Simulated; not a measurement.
# Angle-resolved view of monolayer Ga2C3N6, part 3 of 4

Aim: the bands that angle-resolved photoemission would see on monolayer Ga2C3N6, and the vacuum level.

DFT, PBEsol, plane-wave PAW, default files, scalar-relativistic.

So far, work function, upper face (eV): step 3 (relaxing the atoms) 4.79.

**4. Layer-resolved bands, DOS and potential (continued)**

A(k,E), top over k along the path and E. Zero: Fermi level.

Values in eV⁻¹, 12 rows by 16 columns, each cell a mean:
```
0.33 0.36 0.59 0.75 1.23 1.47 1.14 0.20 0.00 0.00 0.08 0.75 0.69 0.20 0.03 0.28
0.02 0.02 0.04 0.51 0.52 0.21 0.06 0.01 0.01 0.00 0.01 0.04 0.27 0.61 0.05 0.02
0.02 0.03 0.36 0.44 0.04 0.03 0.02 0.01 0.01 0.01 0.01 0.01 0.02 0.16 0.39 0.02
0.09 0.44 0.55 0.04 0.06 0.08 0.08 0.07 0.07 0.03 0.01 0.01 0.02 0.02 0.46 0.20
0.79 0.48 0.10 0.14 0.13 0.14 0.07 0.05 0.06 0.11 0.13 0.08 0.06 0.05 0.10 0.69
1.19 1.14 1.04 1.05 1.47 1.39 1.05 0.28 0.22 0.20 0.19 0.28 0.35 0.40 0.75 1.12
0.12 0.12 0.53 0.97 0.55 0.58 0.93 1.62 1.56 0.89 0.79 0.79 0.75 0.71 0.43 0.17
0.17 0.64 0.60 0.08 0.08 0.08 0.10 0.16 0.25 0.78 0.19 0.07 0.08 0.08 0.07 0.12
1.38 0.58 0.23 0.20 0.18 0.19 0.23 0.61 0.59 0.32 0.81 0.40 0.20 0.21 0.53 1.44
1.33 1.64 1.61 1.38 1.65 1.77 1.66 1.10 1.02 1.56 1.34 1.62 2.01 2.24 2.16 1.32
0.74 0.73 0.79 1.33 1.08 0.94 1.00 0.76 0.85 0.79 1.24 1.13 0.63 0.37 0.50 0.73
0.08 0.13 0.77 0.69 0.66 0.66 0.71 1.16 1.18 1.13 1.11 1.41 1.02 0.65 0.45 0.10
```
Columns: k along the path (Å⁻¹) from 0 to 3.35 (not evenly spaced); rows upwards: E (eV) from -7.7 to 3.7.

A(k,E), middle over k along the path and E. Zero: Fermi level.

Ten even steps from '0' (0.00 eV⁻¹) to '9' (2.37 eV⁻¹), each cell a mean:
```
1111111110111112100000000000000000011
0000000001122110000000000000000000000
0000000000000000000000000000000000000
0000000000000000000000000000000000000
0000000000000000000000000000000000000
0000000000000000000000000000000000000
0000100000012233444310000000000000000
1111000014543322221245300000000000011
0000001441000000000001255110000000000
1122478433222233444444445888777776421
7777632111111111000000000001111111257
2210000111111111111111111111000012332
0000000000000001111221100001112210000
0000000000134444322101100000000000000
3321000015532222334454120000000000133
1124455994322211111113645555555555311
2211256222333445555544476454333322222
2345632222222221100000001444443333322
6653211111111100010000000012455554466
3333221000000000122223332200000001333
0011111222211122222222222221000012210
0000011222222222110000000011200110000
```
Columns: k along the path (Å⁻¹) from 0 to 3.35 (not evenly spaced); rows upwards: E (eV) from -7.7 to 3.7.

Peaks of A(k,E) at the labelled points: for each region the eleven nearest the zero at most, each over 6 % of that point's highest, and the highest may be left out; weight and spread sum the levels within three half widths or 0.3 eV, so near peaks share levels. Peaks of the spectral function, the first 40 of 118 rows:

| point | weight on | E (eV) | A (1/eV) | weight near the peak | rms spread of levels (eV) |
| --- | --- | --- | --- | --- | --- |
| X | total | -6.02 | 5.771 | 2 | 0.043 |
| X | total | -5.6 | 4.291 | 2 | 0.111 |
| X | total | -5.4 | 4.255 | 2 | 0.111 |
| X | total | -4.96 | 4.343 | 2 | 0.138 |
| X | total | -4.62 | 8.892 | 3 | 0.039 |
| X | total | -3.96 | 3.49 | 1 | 0 |
| X | total | -1.96 | 3.762 | 1 | 0 |
| X | total | -1.54 | 8.931 | 3 | 0.033 |
| X | total | -0.7 | 3.51 | 1 | 0 |
| X | total | -0.3 | 3.45 | 1 | 0 |
| X | total | 3.56 | 3.195 | 1 | 0 |
| X | top | -6.04 | 1.42 | 0.462 | 0.043 |
| X | top | -5.6 | 1.926 | 0.844 | 0.109 |
| X | top | -5.4 | 1.569 | 0.844 | 0.109 |
| X | top | -4.94 | 1.642 | 0.839 | 0.136 |
| X | top | -4.62 | 4.34 | 1.491 | 0.038 |
| X | top | -3.96 | 0.742 | 0.189 | 0 |
| X | top | -1.96 | 0.55 | 0.102 | 0 |
| X | top | -1.54 | 3.634 | 1.188 | 0.026 |
| X | top | -0.7 | 1.601 | 0.466 | 0 |
| X | top | -0.3 | 1.301 | 0.372 | 0 |
| X | top | 3.56 | 1.23 | 0.385 | 0 |
| X | middle | -6.62 | 1.436 | 0.416 | 0 |
| X | middle | -6.02 | 2.98 | 1.074 | 0.043 |
| X | middle | -5.4 | 1.117 | 0.311 | 0.037 |
| X | middle | -4.96 | 1.086 | 0.323 | 0.063 |
| X | middle | -3.96 | 2.006 | 0.621 | 0 |
| X | middle | -1.96 | 2.659 | 0.796 | 0 |
| X | middle | -1.6 | 2.156 | 0.623 | 0.009 |
| X | middle | -0.68 | 0.31 | 0.069 | 0 |
| X | middle | -0.3 | 0.847 | 0.255 | 0 |
| X | middle | 3.56 | 0.734 | 0.23 | 0 |
| Γ | total | -5.98 | 6.348 | 2 | 0.03 |
| Γ | total | -5.62 | 4.7 | 3 | 0.138 |
| Γ | total | -5.34 | 9.92 | 4 | 0.13 |
| Γ | total | -4.64 | 3.494 | 1 | 0 |
| Γ | total | -3.52 | 3.313 | 1 | 0 |
| Γ | total | -2.34 | 3.527 | 1 | 0 |
| Γ | total | -1.96 | 3.674 | 1 | 0 |
| Γ | total | -1.28 | 7.305 | 3 | 0.082 |

The DOS has structure finer than the step of the table below, so its rows give means over 1 eV, whole bins alone (the curve runs from -21.6 to 5.12 eV). Peaks (eV: height): total -17.5: 8.97, -14.8: 49.8, -5.5: 10.8, -1.3: 7.04; N 2p -5.5: 5.79, -4.7: 3.35, -2.3: 6.15, -1.3: 6.51; C 2p -17.5: 3.53, -16.7: 1.95, -5.5: 3.48, -4.7: 1.74; N 2s -19.2: 2.94, -17.5: 4.08, -16.7: 2.27, -5.5: 0.911; Ga 4p -19.4: 0.470, -17.6: 0.362, -9.8: 0.255, -6.9: 0.678.

DOS against E, zero at the Fermi level; means over each step; 7 of 8 lines; values in states/eV/cell:

| E (eV) | total | N 2p | C 2p | N 2s | Ga 4p | Ga 4s | C 2s |
| --- | --- | --- | --- | --- | --- | --- | --- |
| -21 | 0 | 0 | 0 | 0 | 0 | 0 | 0 |
| -20 | 0.866 | 0.0832 | 0.00312 | 0.395 | 0.0480 | 0.0434 | 0.275 |
| -19 | 3.36 | 0.374 | 0.00974 | 1.53 | 0.219 | 0.0450 | 1.09 |
| -18 | 4.44 | 0.272 | 1.05 | 2.03 | 0.185 | 0.0962 | 0.585 |
| -17 | 2.96 | 0.0857 | 1.11 | 1.30 | 0.0905 | 0.0325 | 0.00149 |
| -16 | 0.368 | 0.00964 | 0.132 | 0.156 | 0.00789 | 0.00625 | 2.3e-5 |
| -15 | 19.6 | 0.508 | 0.256 | 0.130 | 0.0175 | 0.00963 | 0.0751 |
| -14 | 0.381 | 0.0116 | 0.0172 | 0.00946 | 6.8e-4 | 1.6e-4 | 4.7e-4 |
| -13 | 0 | 0 | 0 | 0 | 0 | 0 | 0 |
| -12 | 0 | 0 | 0 | 0 | 0 | 0 | 0 |
| -11 | 0.889 | 0.453 | 0.0202 | 0.0536 | 0.0298 | 0.230 | 0.0663 |
| -10 | 2.29 | 1.22 | 0.123 | 0.111 | 0.189 | 0.480 | 0.104 |
| -9 | 1.26 | 0.689 | 0.136 | 0.0711 | 0.152 | 0.162 | 0.0315 |
| -8 | 1.24 | 0.664 | 0.241 | 0.0860 | 0.105 | 0.0990 | 0.0190 |
| -7 | 4.83 | 2.59 | 0.645 | 0.575 | 0.595 | 0.107 | 0.179 |
| -6 | 6.35 | 3.43 | 1.73 | 0.564 | 0.355 | 0.0438 | 0.0738 |
| -5 | 6.56 | 3.69 | 1.90 | 0.486 | 0.248 | 0.0564 | 0.0363 |
| -4 | 2.59 | 1.61 | 0.649 | 0.138 | 0.0990 | 0.0455 | 0.00243 |
| -3 | 1.63 | 1.34 | 0.0680 | 0.0736 | 0.0835 | 0.0245 | 0.00146 |
| -2 | 4.59 | 4.19 | 0.0723 | 0.124 | 0.0981 | 0.0228 | 0.00248 |
| -1 | 3.11 | 2.86 | 0.0568 | 0.0654 | 0.0475 | 0.0399 | 0.00173 |
| 0 | 1.17 | 0.767 | 0.183 | 0.00835 | 0.0651 | 0.132 | 9.4e-4 |
| 1 | 0.643 | 0.112 | 0.256 | 0.0145 | 0.0809 | 0.166 | 0.00180 |
| 2 | 0.786 | 0.148 | 0.312 | 0.0298 | 0.101 | 0.172 | 0.00343 |
| 3 | 1.59 | 0.279 | 0.502 | 0.166 | 0.233 | 0.269 | 0.0263 |
| 4 | 3.27 | 0.773 | 1.10 | 0.263 | 0.538 | 0.220 | 0.0275 |

Simulated valence spectra by photon energy, shown to 13 eV, since a deeper line would dwarf them at some energies; the 100 % can be that line's tail at the edge; this run's widths, added to any smearing of the DOS itself: Gaussian 0.15 eV, Lorentzian 0.05 eV plus 0.08 an eV of depth. Table of intensity by binding energy, zero at the Fermi level; values in % of the maximum within 13 eV:

| binding energy (eV) | 21.2 eV | 60 eV | 900 eV | 1486.7 eV | 5950 eV |
| --- | --- | --- | --- | --- | --- |
| -1 | 1.17 | 1.57 | 2.08 | 2.21 | 2.09 |
| 0 | 13.5 | 12.5 | 5.99 | 7.84 | 20.9 |
| 1 | 40.5 | 38.8 | 11.3 | 12.2 | 14.9 |
| 2 | 67.0 | 70.9 | 18.3 | 19.4 | 21.1 |
| 3 | 23.8 | 25.6 | 11.1 | 12.8 | 17.8 |
| 4 | 35.0 | 33.6 | 15.6 | 18.4 | 27.6 |
| 5 | 73.4 | 72.0 | 33.3 | 39.6 | 56.7 |
| 6 | 72.9 | 75.1 | 39.5 | 47.7 | 68.4 |
| 7 | 47.1 | 52.2 | 38.6 | 48.7 | 79.8 |
| 8 | 19.7 | 22.8 | 21.0 | 25.9 | 46.8 |
| 9 | 15.3 | 19.3 | 22.4 | 28.0 | 57.2 |
| 10 | 18.0 | 24.4 | 33.1 | 42.2 | 97.6 |
| 11 | 8.66 | 16.3 | 35.6 | 40.6 | 64.0 |
| 12 | - | 13.0 | 48.6 | 49.7 | 36.0 |

Maxima picked by a test of local sharpness, so broad peaks and shoulders can be missing; peaks within 0.45 eV of a curve's cut are left out. Valence peaks, by row:

| photon energy (eV) | binding energy (eV) | height (% of the maximum within 13 eV) | main shell | its share (%) |
| --- | --- | --- | --- | --- |
| 21.2 | 9.95 | 18.1 | N 2p | 87.24 |
| 21.2 | 5.5 | 100 | N 2p | 66.95 |
| 21.2 | 2.25 | 78.5 | N 2p | 97.37 |
| 21.2 | 1.3 | 83.73 | N 2p | 98.02 |
| 21.2 | 0.45 | 18.38 | N 2p | 90.05 |
| 21.2 | 0.1 | 19.09 | N 2p | 84.72 |
| 60 | 17.45 | 39.39 | Ga 3d | 35.26 |
| 60 | 14.85 | 198.3 | Ga 3d | 95.09 |
| 60 | 10.05 | 24.44 | N 2p | 67.16 |
| 60 | 5.5 | 100 | N 2p | 68.87 |
| 60 | 2.25 | 83.72 | N 2p | 94.55 |
| 60 | 1.3 | 81.54 | N 2p | 95.63 |
| 60 | 0.45 | 17.11 | N 2p | 88.29 |
| 60 | 0.1 | 17.39 | N 2p | 84.5 |
| 900 | 14.85 | 925.5 | Ga 3d | 99.12 |
| 900 | 10.65 | 36 | Ga 3d | 67.29 |
| 900 | 6.9 | 38.86 | N 2s | 33.69 |
| 900 | 5.55 | 45.9 | N 2s | 37.94 |
| 900 | 2.3 | 23.36 | N 2p | 41.44 |
| 900 | 1.3 | 21.19 | N 2p | 50.59 |
| 900 | 0.15 | 7.895 | Ga 4s | 29.86 |
| 1487 | 14.85 | 916.4 | Ga 3d | 98.77 |
| 1487 | 10.4 | 44.42 | Ga 3d | 49.21 |
| 1487 | 6.95 | 48.89 | N 2s | 37.53 |
| 1487 | 5.55 | 54.48 | N 2s | 44.67 |
| 1487 | 2.3 | 25.6 | N 2p | 32.82 |
| 1487 | 1.3 | 22.92 | N 2p | 40.74 |
| 1487 | 0.15 | 10.89 | Ga 4s | 45.93 |
| 5950 | 17.7 | 133.9 | N 2s | 61.1 |
| 5950 | 14.85 | 466.7 | Ga 3d | 95.6 |
| 5950 | 10.15 | 100 | Ga 4s | 74.79 |
| 5950 | 7 | 79.96 | N 2s | 38.9 |
| 5950 | 5.55 | 74.44 | N 2s | 55.53 |
| 5950 | 2.35 | 29.92 | N 2s | 44.15 |
| 5950 | 1.3 | 30.03 | Ga 4s | 39.83 |
| 5950 | 0.15 | 32.66 | Ga 4s | 83.12 |

From the Fermi level. The planar mean, electrostatic potential by z:

| z (Å) | planar mean, electrostatic potential (eV) |
| --- | --- |
| 0 | 4.83 |
| 1 | 4.83 |
| 2 | 4.83 |
| 3 | 4.83 |
| 4 | 4.83 |
| 5 | 4.82 |
| 6 | 4.66 |
| 7 | -0.918 |
| 8 | -12.0 |
| 9 | 2.05 |
| 10 | -0.118 |
| 11 | -0.495 |
| 12 | 0.494 |
| 13 | 0.0710 |
| 14 | -16.2 |
| 15 | 2.28 |
| 16 | 4.75 |
| 17 | 4.83 |
| 18 | 4.83 |
| 19 | 4.83 |
| 20 | 4.83 |
| 21 | 4.83 |

The intensity has structure finer than the step of the table below, so its rows give means over 1 eV, whole bins alone (the curve runs from -21.6 to 1.43 eV). Peaks (eV: height): N K -5.5: 87.8, -2.2: 95.7, -1.4: 99.2; N K, E along x -5.2: 90.4, -1.4: 85.6; N K, E along y -10.1: 45.5, -4.6: 82.7, -1.3: 100; N K, E along z -5.6: 110, -2.2: 187; C K -17.5: 35.9, -5.5: 99.8.

Shapes are the site's partial DOS without matrix elements, which overweights lines from ligand s bands. The intensity by emission energy less the core level's binding energy, zero at the Fermi level; means over each step; 7 of 13 lines; values in % of the unpolarised maximum:

| emission energy less the core level's binding energy (eV) | N K | N K, E along x | N K, E along y | N K, E along z | C K | C K, E along x | C K, E along y |
| --- | --- | --- | --- | --- | --- | --- | --- |
| -21 | 1.28 | 0.219 | 3.15 | 0.473 | 2.14 | 0.210 | 5.28 |
| -20 | 3.08 | 0.300 | 8.09 | 0.847 | 4.03 | 0.352 | 10.2 |
| -19 | 4.87 | 0.395 | 12.3 | 1.95 | 9.80 | 0.480 | 26.1 |
| -18 | 4.35 | 0.480 | 9.76 | 2.79 | 27.3 | 0.431 | 74.2 |
| -17 | 3.13 | 0.631 | 6.90 | 1.86 | 31.9 | 0.377 | 73.9 |
| -16 | 3.14 | 1.23 | 5.91 | 2.26 | 17.0 | 0.463 | 32.6 |
| -15 | 5.65 | 2.83 | 9.36 | 4.78 | 10.4 | 0.719 | 21.1 |
| -14 | 3.62 | 1.83 | 5.94 | 3.10 | 5.97 | 0.708 | 12.0 |
| -13 | 2.38 | 1.20 | 4.13 | 1.80 | 2.84 | 0.809 | 5.40 |
| -12 | 3.66 | 1.49 | 7.08 | 2.40 | 2.25 | 1.17 | 3.86 |
| -11 | 11.3 | 2.96 | 24.6 | 6.41 | 3.26 | 2.16 | 5.65 |
| -10 | 20.4 | 7.19 | 43.1 | 10.9 | 6.04 | 5.18 | 10.4 |
| -9 | 18.1 | 14.8 | 29.1 | 10.3 | 8.38 | 14.1 | 7.77 |
| -8 | 23.2 | 25.8 | 24.1 | 19.5 | 14.7 | 30.3 | 6.23 |
| -7 | 47.7 | 38.1 | 48.2 | 57.0 | 30.3 | 48.0 | 14.9 |
| -6 | 70.3 | 60.0 | 64.9 | 85.9 | 70.0 | 78.7 | 21.1 |
| -5 | 72.5 | 82.0 | 72.3 | 63.2 | 76.2 | 85.0 | 33.6 |
| -4 | 40.6 | 65.9 | 40.8 | 15.2 | 33.8 | 48.7 | 19.7 |
| -3 | 40.5 | 59.5 | 15.6 | 46.4 | 8.98 | 16.7 | 3.46 |
| -2 | 86.1 | 73.7 | 30.2 | 154 | 5.27 | 8.31 | 2.34 |
| -1 | 60.3 | 63.4 | 54.4 | 63.1 | 4.00 | 8.17 | 1.02 |
| 0 | 13.7 | 29.1 | 3.96 | 5.63 | 4.54 | 10.9 | 0.789 |

Shapes are the site's partial DOS without matrix elements, which overweights lines from ligand s bands. Emission peaks, by row, the first 40 of 45 rows:

| line | energy (eV) | height (%) |
| --- | --- | --- |
| N K | -14.85 | 6.342 |
| N K | -9.95 | 21.36 |
| N K | -5.5 | 87.81 |
| N K | -2.2 | 96.12 |
| N K | -1.35 | 100 |
| N K, E along x | -5.2 | 90.39 |
| N K, E along x | -4.25 | 65.58 |
| N K, E along x | -3.7 | 68.33 |
| N K, E along x | -2.2 | 76.23 |
| N K, E along x | -1.4 | 86.06 |
| N K, E along x | -0.4 | 51.14 |
| N K, E along y | -19.15 | 12.89 |
| N K, E along y | -14.85 | 10.36 |
| N K, E along y | -10.05 | 45.57 |
| N K, E along y | -5.65 | 71.94 |
| N K, E along y | -4.6 | 83.12 |
| N K, E along y | -2.35 | 26.36 |
| N K, E along y | -1.25 | 101 |
| N K, E along z | -10 | 11.37 |
| N K, E along z | -5.55 | 110.7 |
| N K, E along z | -2.2 | 187.3 |
| C K | -17.45 | 35.95 |
| C K | -5.5 | 100 |
| C K | -0.2 | 7.808 |
| C K, E along x | -5.35 | 104.3 |
| C K, E along x | -3.8 | 49.45 |
| C K, E along x | -1.4 | 9.342 |
| C K, E along x | -0.2 | 20.25 |
| C K, E along y | -17.55 | 95.23 |
| C K, E along y | -9.95 | 11.18 |
| C K, E along y | -6.4 | 21.22 |
| C K, E along y | -4.6 | 44.53 |
| C K, E along z | -16.65 | 27.09 |
| C K, E along z | -5.55 | 174.8 |
| Ga K-beta valence | -18.45 | 31.85 |
| Ga K-beta valence | -6.65 | 100 |
| Ga K-beta valence, E along x | -18.65 | 40.59 |
| Ga K-beta valence, E along x | -9.45 | 93.66 |
| Ga K-beta valence, E along x | -2.8 | 38.6 |
| Ga K-beta valence, E along y | -19.1 | 29.89 |

Recipe: projected DOS times atomic cross section and asymmetry factor (unpolarised light, 54.7° from the beam), occupied states only, Fermi edge at 300 K, a Lorentzian width of 0.05 eV growing by 0.08 eV per eV of binding energy, and a resolution of 0.15 eV. Each atom is damped by exp[−depth/(λ cos θ)], θ = 0° from the normal, λ from the universal curve. Curves are cut 10 eV under the photon energy, above any shell that the free atom's threshold puts out of reach, or at the lower edge of the window: 11.2 eV at 21.2 eV, 21.6 eV at 60 eV, 21.6 eV at 900 eV, 21.6 eV at 1486.7 eV and 21.6 eV at 5950 eV. Matrix elements of the solid and inelastic losses aren't modelled, nor non-dipole terms, which matter above 3 keV.

Share of each shell in the spectrum's area (%), by photon energy:

| shell | 21.2 eV | 60 eV | 900 eV | 1486.7 eV | 5950 eV |
| --- | --- | --- | --- | --- | --- |
| N 2s | 0.0 | 8.8 | 9.2 | 12.2 | 25.6 |
| N 2p | 81.1 | 40.5 | 2.2 | 1.8 | 1.0 |
| C 2s | 0.3 | 2.5 | 1.7 | 2.1 | 4.1 |
| C 2p | 17.7 | 7.3 | 0.3 | 0.2 | 0.1 |
| Ga 4s | 0.0 | 0.3 | 1.2 | 2.5 | 16.9 |
| Ga 4p | 0.8 | 0.1 | 0.9 | 1.5 | 4.1 |
| Ga 3d | 0.0 | 40.5 | 84.5 | 79.5 | 48.3 |

Regions along c: top from 12.3 to 18.2 Å, middle from 9.5 to 12.3 Å.

States with weight above 0.08 nearest the zero at X of the zone, within the window kept, -8.0 to 4.0 eV (levels that the program groups as degenerate share a row):

| E (eV) | weight, total | weight, top | weight, middle |
| --- | --- | --- | --- |
| -4.60 | 1.00 | 0.50 | 0.00 |
| -4.60 | 1.00 | 0.50 | 0.00 |
| -3.97 | 1.00 | 0.19 | 0.62 |
| -1.97 | 1.00 | 0.10 | 0.80 |
| -1.60 | 1.00 | 0.19 | 0.61 |
| -1.53 | 1.00 | 0.50 | 0.00 |
| -1.52 | 1.00 | 0.50 | 0.01 |
| -0.69 | 1.00 | 0.47 | 0.07 |
| -0.29 | 1.00 | 0.37 | 0.26 |
| 3.56 | 1.00 | 0.39 | 0.23 |

States with weight above 0.08 nearest the zero at Γ of the zone, within the window kept, -8.0 to 4.0 eV (levels that the program groups as degenerate share a row):

| E (eV) | weight, total | weight, top | weight, middle |
| --- | --- | --- | --- |
| -2.35 | 1.00 | 0.37 | 0.27 |
| -1.96 | 1.00 | 0.48 | 0.03 |
| -1.44 | 1.00 | 0.23 | 0.53 |
| -1.27 | 1.00 | 0.50 | 0.00 |
| -1.27 | 1.00 | 0.50 | 0.00 |
| 0.06 | 1.00 | 0.07 | 0.86 |
| 2.92 | 1.00 | 0.43 | 0.13 |
| 2.92 | 1.00 | 0.47 | 0.06 |
| 3.08 | 1.00 | 0.43 | 0.13 |
| 3.49 | 1.00 | 0.42 | 0.16 |

States with weight above 0.08 nearest the zero at Y of the zone, within the window kept, -8.0 to 4.0 eV (levels that the program groups as degenerate share a row):

| E (eV) | weight, total | weight, top | weight, middle |
| --- | --- | --- | --- |
| -4.79 | 1.00 | 0.09 | 0.81 |
| -4.79 | 1.00 | 0.50 | 0.00 |
| -4.79 | 1.00 | 0.50 | 0.00 |
| -3.60 | 1.00 | 0.06 | 0.89 |
| -2.72 | 1.00 | 0.39 | 0.22 |
| -2.56 | 1.00 | 0.49 | 0.02 |
| -2.44 | 1.00 | 0.47 | 0.06 |
| -2.37 | 1.00 | 0.45 | 0.10 |
| -1.22 | 1.00 | 0.17 | 0.66 |
| 0.15 | 1.00 | 0.07 | 0.86 |

States with weight above 0.08 nearest the zero at S of the zone, within the window kept, -8.0 to 4.0 eV (levels that the program groups as degenerate share a row):

| E (eV) | weight, total | weight, top | weight, middle |
| --- | --- | --- | --- |
| -5.35 | 1.00 | 0.50 | 0.00 |
| -5.34 | 1.00 | 0.49 | 0.01 |
| -5.05 | 1.00 | 0.31 | 0.38 |
| -4.43 | 1.00 | 0.06 | 0.88 |
| -2.76 | 1.00 | 0.35 | 0.31 |
| -2.21 | 1.00 | 0.49 | 0.03 |
| -1.41 | 1.00 | 0.24 | 0.53 |
| -1.16 | 1.00 | 0.11 | 0.79 |
| 2.73 | 1.00 | 0.49 | 0.02 |
| 2.83 | 1.00 | 0.49 | 0.03 |

The largest force component on a free atom is 0.089 eV/Å. The relaxation held a dispersion term that this run leaves out, so the two needn't agree; the term doesn't enter the levels. The work function differs by 0.04 eV from that of the relaxation's coarser mesh, a measure of the mesh error. At the Fermi level the DOS is 1.95 states/eV a cell, and on the broadened curves N 2p holds 73 % of the total there.

The run (SCF, states at listed k-points, fields at the nuclei and DOS, PBEsol, Ga2C3N6, 11 atoms, k-mesh 12×8×1, cutoff 420 eV) took 36 s on 2 threads of Arm Neoverse V1, shared host.

(Part 3 of 4 ends here.)

[Logs are printed without paths, hosts, clocks, repeated set-up lines and the standing remarks that a program may print on its own settings, such as how far it seeks lower states.]

[Hosts, paths, dates, database ids (printed as entryN), source tags and the programs' standing remarks are cut or masked in the printed files.]

[Maps of the electrostatic potential energy from the program leave out the sawtooth potential of an applied field or a dipole correction, so their vacuum need not be flat; work functions include it.]
